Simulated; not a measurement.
# GdCo2Ge2: parallel and opposed starts, part 2 of 2

Wanted: the moments of GdCo2Ge2 and the energy of each order that was tried.

Plane-wave spin-polarised DFT; first run at PBEsol with U = 6 eV on Gd f; each input names its own settings.

So far, largest site moment (μB): step 2 (start 1: ferro +++) 7.09; step 3 (start moments [7.0, 2.0, -2.0, 0.0, 0.0] μB, initial order …) 7.09.

**4. Order 3, typed as antiferro q=(0,1/2,0) +−+−−+**

Level of this step: PBEsol with U = 6 eV on Gd f; plane-wave spin-polarised DFT, collinear, default PAW files, self-consistent single point.

Wavevectors q are in fractions of the reciprocal vectors of the first cell as typed.

The cell is doubled to 10 atoms to hold this order.

input.yaml

```yaml
crystal:
  lattice:
    - [-1.995, 1.995, 5.05]
    - [3.99, -3.99, 10.1]
    - [1.995, 1.995, -5.05]
  atoms:
    - { symbol: Gd, position: [0.0, 0.0, 0.0], spin: 7.0 }
    - { symbol: Gd, position: [0.0, 0.5, 0.0], spin: -7.0 }
    - { symbol: Co, position: [0.25, 0.375, 0.5], spin: 2.0 }
    - { symbol: Co, position: [0.25, 0.875, 0.5], spin: -2.0 }
    - { symbol: Co, position: [0.75, 0.125, 0.5], spin: -2.0 }
    - { symbol: Co, position: [0.75, 0.625, 0.5], spin: 2.0 }
    - { symbol: Ge, position: [0.37005277, 0.185026385, 0.0] }
    - { symbol: Ge, position: [0.37005277, 0.685026385, 0.0] }
    - { symbol: Ge, position: [0.62994723, 0.314973615, 0.0] }
    - { symbol: Ge, position: [0.62994723, 0.814973615, 0.0] }
magnetization:
  spin_polarized: true
kpoints:
  mp_grid: { grid: [14, 7, 14] }
hamiltonian:
  xc: pbesol
  hubbard:
    sites: [{ species: Gd, l: f, u_eff: 6.0 }]
    projectors: ortho-atomic
scf:
  occupations: { method: fermi_dirac, width: 0.1 }
  lower_state_search: "off"
checkpoint:
  write: ground.run
  compress: false
  write_wavefunctions: false
  write_every: 100000
```

Run with:

```sh
dft run input.yaml --threads 4 --pin off --max-ram 15360MiB --backend cpu --events-out ev --progress --plain --runs-dir out
```

Numbers of over 12 decimals in the logs are rounded to 6 here.

Log:

```text
[...]
Crystal: 10 atoms, lattice volume = 160.793 Å³
Basis set: ecut = 420 eV, 3151 PW (Γ), FFT grids on a1+a3, a2+2a3, a3
Bands: 110, of which v1, the nominal top of the filled ones, is band 80 counted from 1 (79 counted from 0)
Symmetry: 4 space group operations
[...]
k-points: 372 of 1372
[...]
Starting moments: Σ|m| = 22 μB on 6 of 10 sites
[...]
Free energy (F): -55848.182804 eV
[...]
Internal energy: -55847.932151 eV  (E = F + TS)
E sigma→0 (E₀):  -55848.057477 eV
Entropy (-TS):   -0.250653 eV (-25.065 meV/atom)
Fermi energy:    15.229782 eV
[...]
Occupation matrices written to <dir>
[key lines of the parts left out:]
SCF converged after 22 iterations
Magnetization: 0.0000 μB (80.0000 up, 80.0000 down)
```

It took 4.1 min on 4 threads of Arm Neoverse V2, shared host; peak memory 8.2 GiB.

Site moment by atom:

| atom | site moment (μB) |
| --- | --- |
| Gd1 | 7.09 |
| Gd2 | -7.09 |
| Co3 | 0.03 |
| Co4 | -0.03 |
| Co5 | -0.03 |
| Co6 | 0.03 |
| Ge7 | 0.00 |
| Ge8 | 0.00 |
| Ge9 | 0.00 |
| Ge10 | 0.00 |

The run ends antiferromagnetic, with moments up to 7.09 μB; some typed moments fell under 0.15 μB.

**5. Order 4, typed as antiferro q=(1/2,1/2,1/2) +−+−+−**

The density is converged from the given moments; the state reached depends on that start.

This order needs a doubled cell of 10 atoms.

This run holds the same structure in another cell (a 5.785 → 11.569 Å, b 11.569 → 10.100 Å, c 5.785 → 3.990 Å, α 139.7 → 90.0°, β 139.7 → 69.8°, γ 58.4 → 29.2°).

input.yaml, the sections that differ from step 4:

```yaml
crystal:
  lattice:
    - [-3.99, 3.99, 10.1]
    - [0.0, 0.0, 10.1]
    - [0.0, 3.99, 0.0]
  atoms:
    - { symbol: Gd, position: [0.0, 0.0, 0.0], spin: 7.0 }
    - { symbol: Gd, position: [0.5, 0.0, 0.0], spin: -7.0 }
    - { symbol: Co, position: [0.5, 0.75, 0.5], spin: 2.0 }
    - { symbol: Co, position: [0.0, 0.75, 0.5], spin: -2.0 }
    - { symbol: Co, position: [0.0, 0.25, 0.5], spin: 2.0 }
    - { symbol: Co, position: [0.5, 0.25, 0.5], spin: -2.0 }
    - { symbol: Ge, position: [0.0, 0.37005277, 0.0] }
    - { symbol: Ge, position: [0.5, 0.37005277, 0.0] }
    - { symbol: Ge, position: [0.0, 0.62994723, 0.0] }
    - { symbol: Ge, position: [0.5, 0.62994723, 0.0] }
kpoints:
  mp_grid: { grid: [7, 14, 14] }
# magnetization, hamiltonian, scf, checkpoint: as in step 4
```

Log:

```text
[...]
Crystal: 10 atoms, lattice volume = 160.793 Å³
Basis set: ecut = 420 eV, 3145 PW (Γ)
Bands: 110, of which v1, the nominal top of the filled ones, is band 80 counted from 1 (79 counted from 0)
Symmetry: 8 space group operations
[...]
k-points: 144 of 1372 (time reversal used)
[...]
Starting moments: Σ|m| = 22 μB on 6 of 10 sites
[...]
Free energy (F): -55848.196534 eV
[...]
Internal energy: -55847.952275 eV  (E = F + TS)
E sigma→0 (E₀):  -55848.074405 eV
Entropy (-TS):   -0.244259 eV (-24.426 meV/atom)
Fermi energy:    15.221879 eV
[...]
Occupation matrices written to <dir>
[key lines of the parts left out:]
SCF converged after 22 iterations
Magnetization: 0.0000 μB (80.0000 up, 80.0000 down)
```

The job ended after 2.6 min (4 threads; peak memory 3.6 GiB).

The run ends antiferromagnetic, with moments up to 7.11 μB; some typed moments fell under 0.15 μB, 1.34 meV an atom below the first run in free energy.

**6. Start 5: antiferro q=(1/2,1/2,1/2) +−+−−+**

A self-consistent run from these starting moments shows which magnetic state they lead to.

This order needs a doubled cell of 10 atoms.

input.yaml: that of step 5 with these lines changed.

```diff
@@ -10,4 +10,4 @@
     - { symbol: Co, position: [0.0, 0.75, 0.5], spin: -2.0 }
-    - { symbol: Co, position: [0.0, 0.25, 0.5], spin: 2.0 }
-    - { symbol: Co, position: [0.5, 0.25, 0.5], spin: -2.0 }
+    - { symbol: Co, position: [0.0, 0.25, 0.5], spin: -2.0 }
+    - { symbol: Co, position: [0.5, 0.25, 0.5], spin: 2.0 }
     - { symbol: Ge, position: [0.0, 0.37005277, 0.0] }
```

Log:

```text
[...]
Crystal: 10 atoms, lattice volume = 160.793 Å³
Basis set: ecut = 420 eV, 3145 PW (Γ)
Bands: 110, of which v1, the nominal top of the filled ones, is band 80 counted from 1 (79 counted from 0)
Symmetry: 8 space group operations
[...]
k-points: 256 of 1372
[...]
Starting moments: Σ|m| = 22 μB on 6 of 10 sites
[...]
Free energy (F): -55848.196534 eV
[...]
Internal energy: -55847.952281 eV  (E = F + TS)
E sigma→0 (E₀):  -55848.074408 eV
Entropy (-TS):   -0.244253 eV (-24.425 meV/atom)
Fermi energy:    15.221875 eV
[...]
Occupation matrices written to <dir>
[key lines of the parts left out:]
SCF converged after 20 iterations
Magnetization: 0.0000 μB (80.0000 up, 80.0000 down)
```

It took 2.5 min on 4 threads; peak memory 6 GiB.

The run ends antiferromagnetic, with moments up to 7.11 μB; some typed moments fell under 0.15 μB, 1.34 meV an atom below the first run in free energy.

**7. Start 6: antiferro q=(0,0,1/2) +−+−−+**

This order needs a doubled cell of 10 atoms.

This run holds the same structure in another cell (a 11.569 → 5.785 Å, b 10.100 → 5.785 Å, c 3.990 → 11.569 Å, α 90.0 → 139.7°, β 69.8 → 139.7°, γ 29.2 → 58.4°).

input.yaml, the sections that differ from step 6:

```yaml
crystal:
  lattice:
    - [-1.995, 1.995, 5.05]
    - [1.995, -1.995, 5.05]
    - [3.99, 3.99, -10.1]
  atoms:
    - { symbol: Gd, position: [0.0, 0.0, 0.0], spin: 7.0 }
    - { symbol: Gd, position: [0.0, 0.0, 0.5], spin: -7.0 }
    - { symbol: Co, position: [0.25, 0.75, 0.25], spin: 2.0 }
    - { symbol: Co, position: [0.25, 0.75, 0.75], spin: -2.0 }
    - { symbol: Co, position: [0.75, 0.25, 0.25], spin: -2.0 }
    - { symbol: Co, position: [0.75, 0.25, 0.75], spin: 2.0 }
    - { symbol: Ge, position: [0.37005277, 0.37005277, 0.0] }
    - { symbol: Ge, position: [0.37005277, 0.37005277, 0.5] }
    - { symbol: Ge, position: [0.62994723, 0.62994723, 0.0] }
    - { symbol: Ge, position: [0.62994723, 0.62994723, 0.5] }
kpoints:
  mp_grid: { grid: [14, 14, 7] }
# magnetization, hamiltonian, scf, checkpoint: as in step 6
```

Log:

```text
[...]
Crystal: 10 atoms, lattice volume = 160.793 Å³
Basis set: ecut = 420 eV, 3155 PW (Γ), FFT grids on a1+a2+a3, a2, −a1+a2
Bands: 110, of which v1, the nominal top of the filled ones, is band 80 counted from 1 (79 counted from 0)
Symmetry: 4 space group operations
[...]
k-points: 400 of 1372
[...]
Starting moments: Σ|m| = 22 μB on 6 of 10 sites
[...]
Free energy (F): -55848.189163 eV
[...]
Internal energy: -55847.941137 eV  (E = F + TS)
E sigma→0 (E₀):  -55848.065150 eV
Entropy (-TS):   -0.248026 eV (-24.803 meV/atom)
Fermi energy:    15.224122 eV
[...]
Occupation matrices written to <dir>
[key lines of the parts left out:]
SCF converged after 24 iterations
Magnetization: 0.0000 μB (80.0000 up, 80.0000 down)
```

Wall time 4.5 min (4 threads); peak memory 8.8 GiB.

The run ends antiferromagnetic, with moments up to 7.10 μB; some typed moments fell under 0.15 μB, 0.598 meV an atom below the first run in free energy.

**8. Energies of the orders**

Lowest of the starts tried; no proof of the ground state; magnetic atoms are those with over 0.25 μB in the lowest state with moments; «order kept» is no where a typed moment turned over or fell under 0.15 μB. Ranking, by row:

| typed order | final state | order kept | energy over the lowest (meV an atom) | energy (meV a magnetic atom) | largest moment (μB) | net moment (μB a cell) | atoms |
| --- | --- | --- | --- | --- | --- | --- | --- |
| antiferro q=(1/2,1/2,1/2) +-+-+- | antiferromagnetic | no | 0 | 0 | 7.106 | 0 | 10 |
| antiferro q=(1/2,1/2,1/2) +-+--+ | antiferromagnetic | no | 0 | 0 | 7.106 | 0 | 10 |
| antiferro q=(0,0,1/2) +-+--+ | antiferromagnetic | no | 0.737 | 3.685 | 7.096 | 0 | 10 |
| ferri ++- | ferromagnetic | no | 1.335 | 6.673 | 7.091 | 7.289 | 5 |
| ferro +++ | ferromagnetic | no | 1.335 | 6.676 | 7.091 | 7.29 | 5 |
| antiferro q=(0,1/2,0) +-+--+ | antiferromagnetic | no | 1.373 | 6.865 | 7.088 | 0 | 10 |

**9. Summary of results**

```
lowest state found                : antiferromagnetic (typed antiferro q=(1/2,1/2,1/2) +−+−+−)
largest site moment in that state : 7.11 μB
net moment a cell in that state   : 0 μB
next state                        : antiferromagnetic, 3.69 meV a magnetic atom higher
```

Of the runs that finished, the antiferromagnetic state from the start «antiferro q=(1/2,1/2,1/2) +−+−+−» lies lowest, with moments up to 7.11 μB, 3.7 meV a magnetic atom below the next, another antiferromagnetic state. These are free energies at a smearing of 0.1 eV; extrapolated to zero width the step to the next state is 4.63 meV a magnetic atom.

**Limits.** Only free energies at a smearing of 0.1 eV are compared; with states at the Fermi level the differences shift at zero width. Only 4 distinct collinear end states were compared; further patterns, canted and longer-period orders are not in the ranking. The cell is a database entry; whether it is the phase that this substance takes at low temperature was not checked, so the results belong to this structure alone. The program's own search for lower states was off in the run that this rests on. The 4f shell is half filled, so it carries no orbital moment to first order.

[Logs and program files are shortened in this print: banners, set-up blocks, solver, clock and traceback lines can be left out without a mark of their own.]

[Logs are printed without paths, hosts, clocks, repeated set-up lines and the standing remarks that a program may print on its own settings, such as how far it seeks lower states.]

[Hosts, paths, dates, database ids (printed as entryN), source tags and the programs' standing remarks are cut or masked in the printed files.]

[Where a cell is said to come from a database of computed structures, the database is the Materials Project.]
